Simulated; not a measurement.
**SnSe2 (layers cut from the bulk crystal): the gap up the ladder of methods**

Which level of theory is worth its cost for the gap of SnSe2 (layers cut from the bulk crystal)?

Program: an electronic-structure code. Level of theory: density functionals, hybrids and G0W0, plane waves, PAW. Results are calculated unless marked as measured.

## 1. Set-up

The cell holds 9 atoms: 6 Se and 3 Sn. Its edges and angles: a = 3.840 Å, b = 3.840 Å, c = 53.500 Å, α = 90.0°, β = 90.0°, γ = 120.0°. It derives from SnSe2. Regions: layer 1, 3 atoms (2 Se and 1 Sn); layer 2, 3 atoms (2 Se and 1 Sn); layer 3, 3 atoms (2 Se and 1 Sn). Vacuum lies along c.

Structure file:

```cif
data_structure
_symmetry_space_group_name_H-M 'P 1'
_symmetry_Int_Tables_number 1
_cell_length_a 3.8398
_cell_length_b 3.8398
_cell_length_c 53.5000
_cell_angle_alpha 90.000
_cell_angle_beta 90.000
_cell_angle_gamma 120.000
_cell_volume 683.12
loop_
_atom_site_label
_atom_site_type_symbol
_atom_site_fract_x
_atom_site_fract_y
_atom_site_fract_z
_atom_site_occupancy
Se1 Se 0.33333 0.66667 0.35820 1
Sn2 Sn 0.00000 0.00000 0.38799 1
Se3 Se 0.66667 0.33333 0.41777 1
Se4 Se 0.33333 0.66667 0.47025 1
Sn5 Sn 0.00000 0.00000 0.50000 1
Se6 Se 0.66667 0.33333 0.52975 1
Se7 Se 0.33333 0.66667 0.58223 1
Sn8 Sn 0.00000 0.00000 0.61201 1
Se9 Se 0.66667 0.33333 0.64180 1
```

The structure was relaxed with PBE-D3(BJ). At the settings of the band run the largest force is still 0.10 eV/Å. The runs that relaxed it are not among those shown. The Coulomb interaction is cut off across the vacuum.

## 2. PBE on the 6×6×1 mesh

The cheap functional maps the bands first; the places of the edges decide which points the dearer methods must see.

This step: DFT, PBE, plane waves, PAW; PAW set soft_1.

File input.yaml:

```yaml
crystal:
  lattice:
    - [3.8397906219, 0.0, 0.0]
    - [-1.9198953109, 3.3253562237, 0.0]
    - [0.0, 0.0, 53.5]
  atoms:
    - { symbol: Se, position: [0.3333333333, 0.6666666667, 0.3582045063] }
    - { symbol: Sn, position: [0.0, 0.0, 0.3879861572] }
    - { symbol: Se, position: [0.6666666667, 0.3333333333, 0.4177714918] }
    - { symbol: Se, position: [0.3333333333, 0.6666666667, 0.4702486974] }
    - { symbol: Sn, position: [0.0, 0.0, 0.5] }
    - { symbol: Se, position: [0.6666666667, 0.3333333333, 0.5297513026] }
    - { symbol: Se, position: [0.3333333333, 0.6666666667, 0.5822285082] }
    - { symbol: Sn, position: [0.0, 0.0, 0.6120138428] }
    - { symbol: Se, position: [0.6666666667, 0.3333333333, 0.6417954937] }
  periodic: [true, true, false]
kpoints:
  mp_grid: { grid: [6, 6, 1] }
  band_path:
    path:
      - [0, 0, 0]
      - [0.5, 0, 0]
      - [0.3333333333333, 0.3333333333333, 0]
      - [0, 0, 0]
    npoints: 10
hamiltonian:
  xc: pbe
  pseudopotentials: { kind: paw, paw: { folder: soft_1 } }
scf:
  occupations: { method: fermi_dirac, width: 0.02 }
  n_extra_bands: 7
output:
  eigenvalues: true
  forces: true
  stress: true
  write_density: true
  write_potential: true
  elf: true
  volumetric_format: npy
```

Run with:

```console
$ dft run input.yaml --threads 2 --pin off --max-ram 92160MiB --backend cuda --events-out ev --progress --plain --runs-dir out --devices 1 --max-vram 13GiB
```

Numbers of over 12 decimals in the logs are rounded to 6 here.

What it wrote:

```text
scf.n_extra_bands = 7 over 69 filled bands (N_el = 138.0): the run solves 76 bands
GPUs: using 1 of 1 available (devices: 1).
Engine: dft, x86_64-unknown-linux-gnu
Pseudopotentials: kind: paw
Pseudopotential: Se, paw, valence charge 16, recommended cutoff 420 eV (normal), soft_1/Se.paw
Pseudopotential: Sn, paw, valence charge 14, recommended cutoff 420 eV (normal), soft_1/Sn.paw
Functional definition: PBE
  parameter kappa = 0.804
  parameter beta = 0.066725
  exchange = pbe_x(kappa = kappa, mu = beta*pi^2/3)
  correlation = pbe_c(beta = beta)
device memory: the entry about to start is reckoned to put 4.9 GiB on a device that reports 60.4 GiB free (of which the cap on the GPU budget leaves the run 13.0 GiB)
GPU FFT provider: cuFFT
GPU libraries: cuBLAS 13.8.2, cuFFT 12.4.0, cuSOLVER 12.3.4
Crystal: 9 atoms, lattice volume = 683.124 Å³
Basis set: ecut = 420 eV, 13319 PW (Γ), exchange–correlation on 54×54×720 points (8 copies of the dense FFT grid, shifted against one another)
Bands: 76, of which v1, the nominal top of the filled ones, is band 69 counted from 1 (68 counted from 0)
Symmetry: 12 space group operations
Space group: P-3m1 (ITA 164), of the structure as read, at distance tolerance 8.8e-5 Å
k-points: 7 of 36
Non-local potential: Se, projectors of the file, l = 0: 2, l = 1: 2, l = 2: 3, l = 3: 1
Non-local potential: Sn, projectors of the file, l = 0: 2, l = 1: 2, l = 2: 2, l = 3: 1
PAW form: soft (Blöchl's): semilocal exchange-correlation on the pseudo side does not see the compensation charge
PAW one-centre angular grid: Se, 590 points (default); XC on 64 Gauss nodes
PAW one-centre angular grid: Sn, 590 points (default); XC on 64 Gauss nodes
Initial density: superposition of atomic densities (neutral atoms: chi_scale 0, normalization atom)
Initial wavefunctions: pseudopotential atomic-orbital guess
GPU buffer pool allocated for 262440 grid points (all kernels)
GPU transforms: local potential and band sums: pruned to the plane-wave sphere, on 25×25×360
Functional: x = pbe(κ = 0.804, μ = 0.219515), c = pbe(β = 0.066725)
iter 1 solved again at ethr=2.16e-3 eV; its pass at ethr=3.10e-3 eV (dr2=2.99e0 eV) is discarded
SCF iter   1: F=—  HF=-50891.090229 eV  |F-HF|=—  |Δ(HF+E_count)|=         —  Δρ=1.72e-2  dr2=3.01e0  ethr=2.16e-3  ⟨swp⟩=1.9  Hψ=3357  notcnv=0
preconditioner: auto → Resta (q_TF=auto, 2.090 Å⁻¹)  ε∞=1.8  [insulator: Δε(μ)=0.980 eV  Ē_g=14.226 eV  σ=0.020 eV  W_gap=1.00  n_scr=124 (ndim 8)  ℏωp=12.5 eV  f_vac=0.653  D(μ)=0.00/eV (n_scr^D=0)  ε∞_Penn≈1.8  vacuum switching on, ρ_ref=1.5e-2 e/Å³]
SCF iter   2: F=—  HF=-50890.335502 eV  |F-HF|=—  |Δ(HF+E_count)|=   7.55e-1  Δρ=7.58e-3  dr2=3.74e-1  ethr=2.16e-3  ⟨swp⟩=4.1  Hψ=944  notcnv=0
SCF iter   3: F=—  HF=-50890.300895 eV  |F-HF|=—  |Δ(HF+E_count)|=   3.46e-2  Δρ=3.87e-3  dr2=9.72e-2  ethr=2.71e-4  ⟨swp⟩=3.4  Hψ=929  notcnv=0  defer=10
SCF iter   4: F=—  HF=-50890.333831 eV  |F-HF|=—  |Δ(HF+E_count)|=   3.29e-2  Δρ=1.95e-3  dr2=3.74e-1  ethr=7.04e-5  ⟨swp⟩=4.9  Hψ=874  notcnv=0  defer=10  recentre
SCF iter   5: F=—  HF=-50890.302307 eV  |F-HF|=—  |Δ(HF+E_count)|=   3.15e-2  Δρ=8.20e-4  dr2=1.93e-2  ethr=7.04e-5  ⟨swp⟩=4.0  Hψ=846  notcnv=0  defer=10
SCF iter   6: F=—  HF=-50890.301433 eV  |F-HF|=—  |Δ(HF+E_count)|=   8.74e-4  Δρ=1.72e-4  dr2=1.75e-4  ethr=1.40e-5  ⟨swp⟩=3.0  Hψ=854  notcnv=0  defer=10
SCF iter   7: F=—  HF=-50890.301462 eV  |F-HF|=—  |Δ(HF+E_count)|=   2.96e-5  Δρ=6.67e-5  dr2=4.97e-5  ethr=1.27e-7  ⟨swp⟩=3.6  Hψ=1217  notcnv=0  defer=10
SCF iter   8: F=—  HF=-50890.301920 eV  |F-HF|=—  |Δ(HF+E_count)|=   4.57e-4  Δρ=3.02e-5  dr2=9.93e-6  ethr=3.60e-8  ⟨swp⟩=2.4  Hψ=720  notcnv=0  defer=10
SCF iter   9: F=—  HF=-50890.301923 eV  |F-HF|=—  |Δ(HF+E_count)|=   3.13e-6  Δρ=5.74e-6  dr2=4.45e-7  ethr=7.20e-9  ⟨swp⟩=3.0  Hψ=831  notcnv=0  defer=10
SCF iter  10: F=-50890.301923 eV  HF=-50890.301923 eV  |F-HF|=4.71e-8  |Δ(HF+E_count)|=   2.77e-7  Δρ=2.22e-6  dr2=3.16e-8  ethr=7.25e-11  ⟨swp⟩=24.0  Hψ=5988  notcnv=0
SCF 1 converged in 10 iterations: F = -50890.301923 eV  dr2 = 3.16e-8
[...]
device memory: the entry about to start is reckoned to put 3.5 GiB on a device that reports 63.5 GiB free (of which the cap on the GPU budget leaves the run 13.0 GiB)
NSCF: frozen V_eff on 31 k-points
SCF converged after 10 iterations
Free energy (F): -50890.301923 eV
Harris-Foulkes:  -50890.301923 eV  (|F-HF|=4.71e-8)
Internal energy: -50890.301923 eV  (E = F + TS)
E sigma→0 (E₀):  -50890.301923 eV
Fermi energy:    -5.579627 eV
--- Per-component energies (eV) ---
  E_band       = -4503.014774
  E_kinetic    = 1168.773068
  E_local      = -1032097.032199  (includes V_loc(G=0)·N_el)
  E_nonlocal   = -1690.787871
  E_hartree    = 515502.885504
  E_xc         = -886.073496
  E_vxc        = -780.641897  (∫ρ·V_xc dr)
  E_paw        = -25895.114984  (= ΣΔE_a)
  E_vpaw       = -2109.067035  (= ΣTr[D̂ρ^β])
  E_aug_tail   = -0.001395  (compensation charges beyond the density's cutoff)
  E_ewald      = 493007.049449
  E_smearing   = -0.000000  (= −TS)
  E_closure    = -0.000000  (closes the sum)
  Σ components = -50890.301923   (vs F -50890.301923, Δ=0.00e0)
--- Forces (eV/Å), atoms counted from 1 ---
  atom   1  Se     0.00000000    -0.00000000    -0.09718964
  atom   2  Sn     0.00000000     0.00000000    -0.06794163
  atom   3  Se    -0.00000000     0.00000000    -0.02535661
  atom   4  Se     0.00000000    -0.00000000     0.00693758
  atom   5  Sn     0.00000000     0.00000000     0.00000000
  atom   6  Se    -0.00000000     0.00000000    -0.00693758
  atom   7  Se     0.00000000    -0.00000000     0.02535661
  atom   8  Sn    -0.00000000     0.00000000     0.06794163
  atom   9  Se    -0.00000000     0.00000000     0.09718964
  max |Σ_I F_I| component: 2.78e-17 eV/Å
--- 2D stress c σ (N/m, compression-positive) ---
        3.820270      -0.000000       0.000000
       -0.000000       3.820270       0.000000
        0.000000       0.000000       0.000000
  P = ½ c Tr σ = 3.8203 N/m
--- Band table (eV; the first three rows and the last of 7) ---
  k-point 0: bands = [... 65 lower, -6.1039, -6.1039, -6.0432, -6.0432, -4.8029, -4.1728, -3.6004, -2.9411, ... 3 higher]
  k-point 1: bands = [... 65 lower, -6.2122, -6.0410, -6.0063, -5.9293, -4.0181, -3.7987, -3.5934, -2.2540, ... 3 higher]
  k-point 2: bands = [... 65 lower, -6.4776, -6.3349, -6.2474, -6.0742, -4.9690, -4.6287, -4.4049, -1.9807, ... 3 higher]
  k-point 6: bands = [... 65 lower, -6.8671, -6.8671, -6.3423, -6.3423, -4.7629, -4.2442, -3.7311, -1.3033, ... 3 higher]
```

Wall time 12 s (1 × NVIDIA H100 80GB HBM3 (shared by 6 runs) with 2 threads of AMD EPYC 7R13 (Zen 3), shared host); peak memory 1.3 GiB.

In the SCF lines HF is the Harris–Foulkes energy and dr2 the Hartree energy of the density residual, in eV; the loop may stop once dr2 is under the threshold and the program's other checks hold. Hψ counts applications of the Hamiltonian.

Numbers from this step:

- filled bands: 69
- gap: 0.6444 eV
- valence top at: k = (0.100, 0.100, 0.000)
- conduction bottom at: M
- least direct gap: 0.9275 eV
- cell height: 53.5 Å
- thickness between outer atoms: 15.17 Å
- ionisation potential (top face): 5.888 eV
- electron affinity (top face): 5.243 eV

The gap is indirect, with the least direct gap 0.28 eV higher.

## 3. PBE+SOC on the 6×6×1 mesh

The many-body steps leave out spin-orbit coupling, so its effect is taken from a two-component run, with twice the bands.

This step: DFT, PBE with spin-orbit coupling, plane waves, PAW; PAW set soft_1.

input.yaml: that of step 2 with these lines changed.

```diff
@@ -20,13 +20,17 @@
     path:
-      - [0, 0, 0]
-      - [0.5, 0, 0]
-      - [0.3333333333333, 0.3333333333333, 0]
-      - [0, 0, 0]
-    npoints: 10
+      - [0.0, 0.0, 0.0]
+      - [0.5, 0.0, 0.0]
+      - [0.3333333333, 0.3333333333, 0.0]
+      - [0.1, 0.1, 0.0]
+      - [0.45, 0.0, 0.0]
+    npoints: 1
 hamiltonian:
   xc: pbe
-  pseudopotentials: { kind: paw, paw: { folder: soft_1 } }
+  pseudopotentials: { kind: paw_fr, paw: { folder: soft_1 } }
 scf:
   occupations: { method: fermi_dirac, width: 0.02 }
-  n_extra_bands: 7
+  n_extra_bands: 14
+magnetization:
+  noncollinear: true
+  spin_orbit: true
 output:
```

What it wrote:

```text
[...]
GPUs: using 1 of 1 available (devices: 1).
[...]
non-collinear run that drives no moment, with spin-orbit: no starting moment large enough to seed its density (crystal.atoms[].spin), no starting occupations that ask for one, no magnetisation constraint and no magnetic field, so the semilocal B_xc is pinned to zero
[...]
GPU FFT provider: cuFFT
GPU libraries: cuBLAS 13.8.2, cuFFT 12.4.0, cuSOLVER 12.3.4
Crystal: 9 atoms, lattice volume = 683.124 Å³
Basis set: ecut = 420 eV, 13319 PW (Γ), exchange–correlation on 54×54×720 points (8 copies of the dense FFT grid, shifted against one another)
Bands: 152, of which v1, the nominal top of the filled ones, is band 138 counted from 1 (137 counted from 0)
Symmetry: 12 space group operations + 12 with time reversal
[...]
k-points: 7 of 36
[...]
atom   5  Sn     0.00000000    -0.00000000     0.00000000
  atom   6  Se    -0.00000000     0.00000000    -0.00293420
  atom   7  Se     0.00000000    -0.00000000     0.02121284
  atom   8  Sn    -0.00000000    -0.00000000     0.06749557
  atom   9  Se    -0.00000000     0.00000000     0.10207887
  max |Σ_I F_I| component: 1.39e-17 eV/Å
--- 2D stress c σ (N/m, compression-positive) ---
        3.901462      -0.000000       0.000000
        0.000000       3.901462       0.000000
        0.000000       0.000000       0.000000
  P = ½ c Tr σ = 3.9015 N/m
--- Band table (eV; the first three rows and the last of 7) ---
  k-point 0: bands = [... 134 lower, -5.9660, -5.9660, -5.9055, -5.9055, -4.7841, -4.7841, -4.1555, -4.1555, ... 10 higher]
  k-point 1: bands = [... 134 lower, -6.0109, -6.0109, -5.8519, -5.8519, -4.0144, -4.0144, -3.7929, -3.7929, ... 10 higher]
  k-point 2: bands = [... 134 lower, -6.2021, -6.2021, -6.0408, -6.0408, -4.9559, -4.9559, -4.6173, -4.6173, ... 10 higher]
  k-point 6: bands = [... 134 lower, -6.3846, -6.3846, -6.2972, -6.2972, -4.7560, -4.7560, -4.2380, -4.2380, ... 10 higher]
[key lines of the parts left out:]
SCF converged after 11 iterations
Magnetization: |M| = 0.0000 μB,  M = (+0.0000, +0.0000, +0.0000) μB
Free energy (F): -50897.720953 eV
Fermi energy:    -5.532337 eV
```

Run time: 15 s. Hardware: 1 × NVIDIA H100 80GB HBM3 (shared by 6 runs) with 2 threads; peak memory 1.9 GiB; 19 s of CPU time.

Numbers from this step:

- gap: 0.6265 eV
- valence top at: k = (0.000, 0.167, 0.000)
- conduction bottom at: M
- least direct gap: 0.9360 eV
- cell height: 53.5 Å
- thickness between outer atoms: 15.17 Å
- ionisation potential (top face): 5.852 eV
- electron affinity (top face): 5.225 eV

The gap stands −0.02 eV against PBE.

## 4. HSE06 on the 6×6×1 mesh

The screened hybrid is the usual rung above semilocal functionals: a quarter of exact exchange, cut off beyond a few ångström.

This step: DFT, HSE06, plane waves, PAW; PAW set soft_1.

input.yaml: that of step 3 with these lines changed.

```diff
@@ -27,17 +27,8 @@
 hamiltonian:
-  xc: pbe
-  pseudopotentials: { kind: paw_fr, paw: { folder: soft_1 } }
+  xc: hse06
+  pseudopotentials: { kind: paw, paw: { folder: soft_1 } }
 scf:
-  occupations: { method: fermi_dirac, width: 0.02 }
-  n_extra_bands: 14
-magnetization:
-  noncollinear: true
-  spin_orbit: true
+  occupations: { method: fixed }
+  n_extra_bands: 7
 output:
   eigenvalues: true
-  forces: true
-  stress: true
-  write_density: true
-  write_potential: true
-  elf: true
-  volumetric_format: npy
```

What it wrote:

```text
[...]
GPUs: using 1 of 1 available (devices: 1).
[...]
davidson cushion auto → on  (no smearing: the cushion is to keep the highest requested band from converging to the state above it; pin scf.eigensolver.cushion to override)
[...]
GPU FFT provider: cuFFT
GPU libraries: cuBLAS 13.8.2, cuFFT 12.4.0, cuSOLVER 12.3.4
Crystal: 9 atoms, lattice volume = 683.124 Å³
Basis set: ecut = 420 eV, 13319 PW (Γ)
[...]
k-point 0: bands = [... 65 lower, -6.6514, -6.6514, -6.5827, -6.5827, -4.6211, -3.9954, -3.3772, -2.6768, ... 3 higher]
  k-point 1: bands = [... 65 lower, -6.7656, -6.5838, -6.5638, -6.4600, -3.8279, -3.5875, -3.3609, -1.9558, ... 3 higher]
  k-point 2: bands = [... 65 lower, -7.0565, -6.9143, -6.8105, -6.6200, -4.8624, -4.5005, -4.2561, -1.6634, ... 3 higher]
  k-point 6: bands = [... 65 lower, -7.5016, -7.5016, -6.9291, -6.9291, -4.6296, -4.0574, -3.4821, -0.9588, ... 3 higher]
  the weakly bound empty levels are not read free of the cell's end (exact_exchange)
[key lines of the parts left out:]
Free energy (F): -50911.636851 eV
Fermi energy:    -6.459985 eV
```

Elapsed: 2 min, on 1 × NVIDIA H100 80GB HBM3 (shared by 6 runs) with 2 threads; peak memory 2.5 GiB; 2.9 min of CPU time.

This step gave:

```yaml
gap: 1.272 eV
valence_top_at: k = (0.100, 0.100, 0.000)
conduction_bottom_at: M
least_direct_gap: 1.562 eV
ionisation_potential_top_face: 6.434 eV
electron_affinity_top_face: 5.162 eV
```

The gap stands +0.63 eV against PBE.

(Part 1 of 2 ends here.)

[Paths, hosts, dates, memory and timing lines, banners, echoed tables and standing remarks are left out of the program output.]

[Logs are printed without paths, hosts, clocks, repeated set-up lines and the standing remarks that a program may print on its own settings, such as how far it seeks lower states.]

[Runs of the session that timed out or met a known fault of the program may be left out.]

[Cells called generated may have been cut or substituted from an entry of the Crystallography Open Database or the Materials Project.]

[Hosts, paths, dates, database ids (printed as entryN), source tags and the programs' standing remarks are cut or masked in the printed files.]
